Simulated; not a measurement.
# Optical spectrum of TiAg2P2 (model structure), level by level

Aim: to see which settings the spectrum of TiAg2P2 (model structure) depends on, and what each costs. The cell was made here by substitution or stacking, whether or not such a phase is known. It was built so: All Cu replaced by Ag and Zr replaced by Ti in the P-3m1 structure of ZrCu2P2.

Method: DFT, PBE, plane-wave PAW, default files, scalar-relativistic, independent-particle optical response without local fields.

**1. Starting point**

Symmetry: P-3m1, No. 164, trigonal system. The conventional cell has a = 3.855 Å, b = 3.855 Å, c = 6.246 Å, α = 90.00°, β = 90.00°, γ = 120.00°. Nearest to Ag lie 4 P at 2.33 to 2.42 Å. Ti has 6 P at 2.73 Å nearest. P has 4 Ag at 2.33 to 2.42 Å and 3 Ti at 2.73 Å nearest. All Cu replaced by Ag and Zr replaced by Ti in the P-3m1 structure of ZrCu2P2. Farther neighbours are not listed.

**2. Relaxation**

The structure was built or cut out here, so it is relaxed before any spectrum is computed.

This step: DFT, PBE, plane-wave PAW, default files, scalar-relativistic, relaxation.

input.yaml reads:

```yaml
crystal:
  lattice:
    - [3.85472181, 0.0, 0.0]
    - [-1.92736091, 3.33828702, 0.0]
    - [0.0, 0.0, 6.24587046]
  atoms:
    - { symbol: Ag, position: [0.33333333, 0.66666667, 0.63888812] }
    - { symbol: Ag, position: [0.66666667, 0.33333333, 0.36111188] }
    - { symbol: Ti, position: [0.0, 0.0, 0.0] }
    - { symbol: P, position: [0.33333333, 0.66666667, 0.25217355] }
    - { symbol: P, position: [0.66666667, 0.33333333, 0.74782645] }
kpoints:
  mp_grid: { grid: [7, 7, 4] }
scf:
  occupations: { method: fermi_dirac, width: 0.05 }
hamiltonian:
  xc: pbe
  pseudopotentials: { kind: paw }
output:
  forces: true
  stress: true
relax:
  f_tol: 0.02
  max_steps: 50
  cell: {}
```

Run with:

```
$ dft run input.yaml --threads 4 --pin off --max-ram 8192MiB --backend cpu --events-out ev --progress --plain --runs-dir out
```

Numbers of over 12 decimals in the logs are rounded to 6 here.

The log of the run:

```text
Engine: dft, x86_64-unknown-linux-gnu
Pseudopotentials: kind: paw
Pseudopotential: Ag, paw, valence charge 19, recommended cutoff 420 eV (normal), Ag.paw
Pseudopotential: Ti, paw, valence charge 12, recommended cutoff 420 eV (normal), Ti.paw
Pseudopotential: P, paw, valence charge 5, recommended cutoff 420 eV (normal), P.paw
Functional definition: PBE
  parameter kappa = 0.804
[...]
cell:  # Å, volume = 87.5769 Å³
    - [3.855818, 2.887572287236282e-9, 1.9107710149321426e-17]
    - [-1.927909, 3.339236, -1.9107710149321422e-17]
    - [3.0960543502402874e-17, -1.7875078094454815e-17, 6.801830]
  atoms:
    - { symbol: Ag, position: [0.333333, 0.666667, 0.631726] }
    - { symbol: Ag, position: [0.666667, 0.333333, 0.368274] }
    - { symbol: Ti, position: [0, 0, 0] }
    - { symbol: P, position: [0.333333, 0.666667, 0.193539] }
    - { symbol: P, position: [0.666667, 0.333333, 0.806461] }
[key lines of the parts left out:]
SCF converged after 6 iterations
Free energy (F): -19193.383050 eV
Fermi energy:    13.038381 eV
P = ⅓ Tr σ = 0.0061 GPa (0.061 kbar)
```

Wall time 8.8 s (4 threads of Intel Xeon Platinum 8488C (Sapphire Rapids), shared host); peak memory 0.61 GiB.

The steps of the relaxation:

```csv
step,energy less that of the first step (eV),largest force component (eV/Å),pressure (GPa),volume (Å³)
1,0.0000,3.6120,15.90,80.37
2,-1.0171,0.9314,6.45,82.72
3,-1.2727,0.3976,1.32,86.02
4,-1.3554,0.1145,-0.02,87.28
5,-1.3611,0.0386,-0.42,87.70
6,-1.3664,0.0253,-0.07,87.50
7,-1.3669,0.0464,-0.30,87.73
8,-1.3675,0.0073,0.06,87.46
9,-1.3675,0.0018,0.00,87.51
10*,-1.3709,0.0019,0.05,87.51
11,-1.3710,0.0005,0.01,87.58
12*,-1.3710,0.0005,0.01,87.58
```

Relaxation steps marked * repeat the geometry before them on a plane-wave basis chosen anew for their cell, so energy and pressure can jump there.

Forces are held to the 12 operations that the run works with; a distortion that breaks them can't arise in this run.

| conventional cell, symmetrised | before | after | change |
| --- | --- | --- | --- |
| a (Å) | 3.855 | 3.856 | +0.0 % |
| b (Å) | 3.855 | 3.856 | +0.0 % |
| c (Å) | 6.246 | 6.802 | +8.9 % |
| volume (Å³/atom) | 16.07 | 17.52 | +9.0 % |

The atoms that moved most (Å, as changes of fractional coordinates times the final cell):

```
atom     dx     dy      dz  length
  P5  0.000  0.000   0.399   0.399
  P4  0.000  0.000  -0.399   0.399
 Ag2  0.000  0.000   0.049   0.049
 Ag1  0.000  0.000  -0.049   0.049
```

Final coordinates:

```xyz
5
Lattice="3.8558 0.0000 0.0000 -1.9279 3.3392 0.0000 0.0000 0.0000 6.8018" Properties=species:S:1:pos:R:3 pbc="T T T"
Ag    0.0000    2.2262    4.2969
Ag    1.9279    1.1131    2.5049
Ti    0.0000    0.0000    0.0000
P     0.0000    2.2262    1.3164
P     1.9279    1.1131    5.4854
```

The relaxation ends with a largest force component of 4.9e-4 eV/Å and a pressure of 0.01 GPa.

**3. Spectrum**

With the density converged, the vertical transitions are summed over the zone.

This step: DFT, PBE, plane-wave PAW, default files, scalar-relativistic, independent-particle optical response without local fields.

input.yaml reads:

```yaml
crystal:
  lattice:
    - [3.8558181435, 2.9e-09, 0.0]
    - [-1.9279090742, 3.3392364632, 0.0]
    - [0.0, 0.0, 6.8018296282]
  atoms:
    - { symbol: Ag, position: [0.3333333333, 0.6666666667, 0.631725584] }
    - { symbol: Ag, position: [0.6666666667, 0.3333333333, 0.368274416] }
    - { symbol: Ti, position: [0.0, 0.0, 0.0] }
    - { symbol: P, position: [0.3333333333, 0.6666666667, 0.1935391387] }
    - { symbol: P, position: [0.6666666667, 0.3333333333, 0.8064608613] }
kpoints:
  mp_grid: { grid: [9, 9, 5] }
scf:
  occupations: { method: fermi_dirac, width: 0.05 }
hamiltonian:
  xc: pbe
  pseudopotentials: { kind: paw }
output:
  optics:
    e_range: [0, 22]
    de: 0.05
    sigma: 0.2
    drude_damping: 0.1
    nscf_kmesh: { grid: [12, 12, 6] }
    bands: { spectra_wanted_up_to: 22 }
```

The log of the run:

```text
[...]
Crystal: 5 atoms, lattice volume = 87.577 Å³
Basis set: ecut = 420 eV, 1727 PW (Γ)
Bands: 36, of which v1, the nominal top of the filled ones, is band 30 counted from 1 (29 counted from 0)
[...]
k-points: 50 of 405
[...]
SCF 1 converged in 11 iterations: F = -19193.388447 eV  dr2 = 4.23e-12
[...]
SCF converged after 11 iterations
Free energy (F): -19193.388447 eV
[...]
Fermi energy:    13.016428 eV
[...]
(head of the table of spectra)
# intraband_term = drude
# n_periodic_directions = 3
# eps1_interband_at_0(xx yy zz xy xz yz) = 63.794994 63.794994 83.853689 0.000000 0.000000 0.000000
# eps1_interband_at_0_completed(xx yy zz) = 63.892183 63.892183 83.950012
# k_sum = mesh_cells
# eps2_relative_error = 0.0001
# drude_weight_relative_error = 0.0021
# eps1_interband_at_0_relative_error = 0.0037
# f_sum_interband_n_eff(xx yy zz) = 34.382222 34.382222 34.258661
# f_sum_interband_n_eff_momentum_only(xx yy zz) = 25.762074 25.762074 25.632330
# fermi_ev = 12.998706
# fermi_mp_grid = 12 12 6
# fermi_mp_shift = 0 0 0
# occupation_method = fermi_dirac
# smearing_width_ev = 5e-2
# drude_damping_ev = 1e-1
# drude_plasma_energy_squared_ev2(xx yy zz xy xz yz) = 2.269428 2.269428 4.245590 0.000000 0.000000 0.000000
# drude_plasma_energy_ev(xx yy zz) = 1.506462 1.506462 2.060483
# f_sum_intraband_n_eff(xx yy zz) = 0.144142 0.144142 0.269658
# f_sum_n_eff(xx yy zz) = 34.526364 34.526364 34.528318 of n_electrons = 60.000000
```

Elapsed: 6.3 min, on 4 threads; peak memory 2.5 GiB.

Read-outs, printed or worked out from the files:

```
main peak of the optical conductivity above 1 eV, first axis : 2.538 eV
centre of weight of the strongest loss peak in the window    : 17.42 eV
Drude plasma energy, first axis                              : 1.506 eV
bands summed                                                 : 85
spectra valid up to                                          : 30.91 eV
program's estimate of the k-sum error in Im epsilon          : 0.01 %
electrons in the f-sum                                       : 34.53
```

The Im ε has structure finer than the step of the table below, so its rows give means over 0.5 eV, whole bins alone (the curve runs from 0.3 to 22 eV). Peaks (eV: height): E ∥ x or y 0.70: 45.8; E ∥ z 3.10: 28.2.

Table of Im ε by photon energy; means over each step:

```
photon energy (eV)  E ∥ x or y  E ∥ z
               1.0        36.2   21.7
               1.5        25.0   16.3
               2.0        24.3   12.3
               2.5        21.7   12.7
               3.0        14.9   23.5
               3.5        8.20   18.6
               4.0        6.39   11.8
               4.5        6.27   8.85
               5.0        6.44   8.47
               5.5        6.55   6.23
               6.0        6.35   5.24
               6.5        6.97   4.46
               7.0        7.03   4.64
               7.5        6.67   4.41
               8.0        4.96   3.66
               8.5        3.74   3.08
               9.0        2.89   2.70
               9.5        2.45   2.21
              10.0        2.38   2.29
              10.5        2.11   2.21
              11.0        1.82   2.28
              11.5        1.85   2.16
              12.0        1.73   2.03
              12.5        1.49   1.71
              13.0        1.34   1.43
              13.5        1.18   1.24
              14.0        1.07   1.03
              14.5       0.946  0.947
              15.0       0.821   1.01
              15.5       0.789  0.932
              16.0       0.794  0.911
              16.5       0.736  0.787
              17.0       0.678  0.679
              17.5       0.622  0.618
              18.0       0.563  0.591
              18.5       0.549  0.547
              19.0       0.520  0.511
              19.5       0.493  0.505
              20.0       0.471  0.528
              20.5       0.460  0.541
              21.0       0.454  0.534
              21.5       0.439  0.571
```

**4. Sum at the mesh points, 12×12×6**

Without k·p interpolation the sum runs over the mesh points alone, as most programs do it; it is cheaper and noisier.

Edit input.yaml of step 3 so:

```diff
@@ -25,2 +25,3 @@
     nscf_kmesh: { grid: [12, 12, 6] }
+    kdotp_interpolation: "off"
     bands: { spectra_wanted_up_to: 22 }
```

The log of the run:

```text
[...]
Crystal: 5 atoms, lattice volume = 87.577 Å³
Basis set: ecut = 420 eV, 1727 PW (Γ)
Bands: 36, of which v1, the nominal top of the filled ones, is band 30 counted from 1 (29 counted from 0)
[...]
k-points: 50 of 405
[...]
SCF 1 converged in 11 iterations: F = -19193.388447 eV  dr2 = 4.23e-12
[...]
SCF converged after 11 iterations
Free energy (F): -19193.388447 eV
[...]
Fermi energy:    13.016428 eV
[...]
(head of the table of spectra)
# intraband_term = drude
# n_periodic_directions = 3
[...]
# eps1_interband_at_0_completed(xx yy zz) = 65.672211 65.672211 100.791093
# k_sum = mesh_points (output.optics.kdotp_interpolation: off)
# f_sum_interband_n_eff(xx yy zz) = 34.400410 34.400410 34.400824
# f_sum_interband_n_eff_momentum_only(xx yy zz) = 25.786325 25.786325 25.765170
# fermi_ev = 13.008203
# fermi_mp_grid = 12 12 6
# fermi_mp_shift = 0 0 0
# occupation_method = fermi_dirac
# smearing_width_ev = 5e-2
# intraband_participation_number = 104.035931 of 864 mesh points
# intraband_mesh_spread = 1.400065
# drude_damping_ev = 1e-1
[...]
# drude_plasma_energy_ev(xx yy zz) = 1.131458 1.131458 1.429207
# intraband_mesh_error_estimate(xx yy zz lowest highest) = -0.415582 -0.415582 -0.526263 -0.526263 -0.415582
# f_sum_intraband_n_eff(xx yy zz) = 0.081311 0.081311 0.129737
# f_sum_n_eff(xx yy zz) = 34.482809 34.482809 34.530561 of n_electrons = 60.000000
```

The job ended after 18 s (4 threads; peak memory 1.3 GiB).

Read-outs, printed or worked out from the files:

| Item | Value |
| --- | --- |
| centre of weight of the strongest loss peak in the window | 17.39 eV |
| Drude plasma energy, first axis | 1.131 eV |
| spectra valid up to | 31.25 eV |
| electrons in the f-sum | 34.48 |

Bands touch or overlap by little at this level, so the carriers are few and their weight hangs on smearing, mesh and functional. The sum runs over mesh points 0.16 Å⁻¹ apart with no interpolation, so peaks are partly noise of the mesh, and the Drude plasma energy, a sum over the Fermi surface, isn't converged.

The Im ε, E ∥ x or y has structure finer than the step of the table below, so its rows give means over 0.5 eV, whole bins alone (the curve runs from 0.3 to 22 eV). Peaks (eV: height): base run 0.70: 45.8; sum at the mesh points, 12×12×6 0.65: 45.6.

The runs together, line E ∥ x or y. Im ε, E ∥ x or y against photon energy; means over each step:

```
photon energy (eV)  base run  sum at the mesh points, 12×12×6
               1.0      36.2                             35.3
               1.5      25.0                             25.0
               2.0      24.3                             24.4
               2.5      21.7                             21.4
               3.0      14.9                             15.0
               3.5      8.20                             8.21
               4.0      6.39                             6.42
               4.5      6.27                             6.20
               5.0      6.44                             6.46
               5.5      6.55                             6.58
               6.0      6.35                             6.31
               6.5      6.97                             7.07
               7.0      7.03                             6.81
               7.5      6.67                             6.90
               8.0      4.96                             4.83
               8.5      3.74                             3.71
               9.0      2.89                             3.01
               9.5      2.45                             2.32
              10.0      2.38                             2.44
              10.5      2.11                             2.10
              11.0      1.82                             1.78
              11.5      1.85                             1.90
              12.0      1.73                             1.72
              12.5      1.49                             1.47
              13.0      1.34                             1.36
              13.5      1.18                             1.18
              14.0      1.07                             1.06
              14.5     0.946                            0.941
              15.0     0.821                            0.845
              15.5     0.789                            0.768
              16.0     0.794                            0.802
              16.5     0.736                            0.735
              17.0     0.678                            0.670
              17.5     0.622                            0.640
              18.0     0.563                            0.552
              18.5     0.549                            0.548
              19.0     0.520                            0.519
              19.5     0.493                            0.495
              20.0     0.471                            0.475
              20.5     0.460                            0.457
              21.0     0.454                            0.456
              21.5     0.439                            0.432
```

The Drude plasma energy along the first axis goes from 1.51 to 1.13 eV and the centre of weight of the strongest loss peak stays at 17.4 eV, in 4.8 % of the base run's time.

**5. Norm-conserving files**

The geometry of step 3 again, with the potentials and the cutoff changed.

Another family of potentials for the same physics.

This step: DFT, PBE, plane waves, norm-conserving files, scalar-relativistic, independent-particle optical response without local fields.

Edit input.yaml of step 4 so:

```diff
@@ -17,3 +17,3 @@
   xc: pbe
-  pseudopotentials: { kind: paw }
+  pseudopotentials: { kind: nc }
 output:
@@ -25,3 +25,2 @@
     nscf_kmesh: { grid: [12, 12, 6] }
-    kdotp_interpolation: "off"
     bands: { spectra_wanted_up_to: 22 }
```

The cutoff isn't typed and follows the default for these files.

The log of the run:

```text
[...]
Crystal: 5 atoms, lattice volume = 87.577 Å³
Basis set: ecut = 1155 eV, 7849 PW (Γ)
Bands: 36, of which v1, the nominal top of the filled ones, is band 30 counted from 1 (29 counted from 0)
[...]
k-points: 50 of 405
[...]
SCF 1 converged in 13 iterations: F = -10426.456607 eV  dr2 = 9.37e-10
[...]
SCF converged after 13 iterations
Free energy (F): -10426.456607 eV
[...]
Fermi energy:    13.045740 eV
[...]
(head of the table of spectra)
# intraband_term = drude
# n_periodic_directions = 3
[...]
# eps1_interband_at_0_completed(xx yy zz) = 64.058081 64.058081 83.893072
# k_sum = mesh_cells
# eps2_relative_error = 0.0002
# drude_weight_relative_error = 0.0041
# eps1_interband_at_0_relative_error = 0.0044
# f_sum_interband_n_eff(xx yy zz) = 34.632691 34.632691 34.523362
# f_sum_interband_n_eff_momentum_only(xx yy zz) = 44.312798 44.312798 44.206517
# fermi_ev = 13.028113
# fermi_mp_grid = 12 12 6
# fermi_mp_shift = 0 0 0
# occupation_method = fermi_dirac
# smearing_width_ev = 5e-2
# drude_damping_ev = 1e-1
[...]
# drude_plasma_energy_ev(xx yy zz) = 1.509276 1.509276 2.056775
# f_sum_intraband_n_eff(xx yy zz) = 0.144681 0.144681 0.268688
# f_sum_n_eff(xx yy zz) = 34.777372 34.777372 34.792050 of n_electrons = 60.000000
```

Elapsed: 13 min, on 4 threads; peak memory 4 GiB.

Numbers from this step:

```
centre of weight of the strongest loss peak in the window : 17.44 eV
Drude plasma energy, first axis                           : 1.509 eV
spectra valid up to                                       : 30.94 eV
program's estimate of the k-sum error in Im epsilon       : 0.02 %
electrons in the f-sum                                    : 34.78
```

The Im ε, E ∥ x or y has structure finer than the step of the table below, so its rows give means over 0.5 eV, whole bins alone (the curve runs from 0.3 to 22 eV). Peaks (eV: height): base run 0.70: 45.8; norm-conserving files 0.70: 45.9.

The runs together, line E ∥ x or y. Table of Im ε, E ∥ x or y by photon energy; means over each step:

```csv
photon energy (eV),base run,norm-conserving files
1.0,36.2,36.2
1.5,25.0,24.9
2.0,24.3,24.3
2.5,21.7,21.7
3.0,14.9,15.0
3.5,8.20,8.20
4.0,6.39,6.39
4.5,6.27,6.28
5.0,6.44,6.46
5.5,6.55,6.56
6.0,6.35,6.36
6.5,6.97,6.98
7.0,7.03,7.04
7.5,6.67,6.69
8.0,4.96,4.97
8.5,3.74,3.75
9.0,2.89,2.90
9.5,2.45,2.46
10.0,2.38,2.39
10.5,2.11,2.12
11.0,1.82,1.83
11.5,1.85,1.87
12.0,1.73,1.74
12.5,1.49,1.50
13.0,1.34,1.35
13.5,1.18,1.18
14.0,1.07,1.08
14.5,0.946,0.951
15.0,0.821,0.826
15.5,0.789,0.795
16.0,0.794,0.799
16.5,0.736,0.741
17.0,0.678,0.682
17.5,0.622,0.625
18.0,0.563,0.566
18.5,0.549,0.551
19.0,0.520,0.521
19.5,0.493,0.494
20.0,0.471,0.471
20.5,0.460,0.461
21.0,0.454,0.455
21.5,0.439,0.439
```

The conductivity's main peak above 1 eV stays at 2.54 eV, the Drude plasma energy along the first axis stays at 1.51 eV and the centre of weight of the strongest loss peak stays at 17.4 eV, at 2.1 times the base run's time.

**6. Cost and result**

Times are for 4 threads of Intel Xeon Platinum 8488C (Sapphire Rapids), shared host. The series side by side:

```
no.                                                run  Drude plasma energy, first axis (eV)  centre of weight of the strongest loss peak in the window (eV)     time  memory (GiB)
  1                                           spectrum                                 1.506                                                           17.42  6.3 min           2.5
  2  sum at the mesh points, 12×12×6 (k not converged)                                 1.131                                                           17.39     18 s           1.3
  3                              norm-conserving files                                 1.509                                                           17.44   13 min           4.0
```

**7. Outcome**

```yaml
main_peak_of_the_optical_conductivity_above_1_ev_first_axis: 2.54 eV
drude_plasma_energy_first_axis: 1.51 eV
centre_of_weight_of_the_strongest_loss_peak_in_the_window_first_axis: 17.4 eV
```

**Reading.** The Drude plasma energy along the first axis moves most in “sum at the mesh points, 12×12×6” (-25 %). It changes by under 1 % in “norm-conserving files”. Along x the bare Drude plasma energy is 1.5 eV; Re ε first rises through zero at 0.17 eV, far lower, because interband transitions screen the carriers. Im ε is 49 there, so the loss peak at that energy is weak. Across the runs of step 6 the Drude plasma energy, first axis runs from 1.13 eV (sum at the mesh points, 12×12×6 (k not converged)) to 1.51 eV (norm-conserving files), while the wall time spans a factor of 44. In the base run ε includes the program's bounded estimate of what the bands above those summed add. The carriers' damping of 0.1 eV is typed, not computed; at 0.8 eV the carriers give 1 % of Im ε along the first axis; the rest comes from the sum over bands, which at low energy also holds close bands and the noise of the mesh. The Fermi-Dirac width of 0.05 eV acts as an electron temperature of 580 K in the carriers' term.

[Logs are printed without paths, hosts, clocks, repeated set-up lines and the standing remarks that a program may print on its own settings, such as how far it seeks lower states.]

[Hosts, paths, dates, database ids (printed as entryN), source tags and the programs' standing remarks are cut or masked in the printed files.]
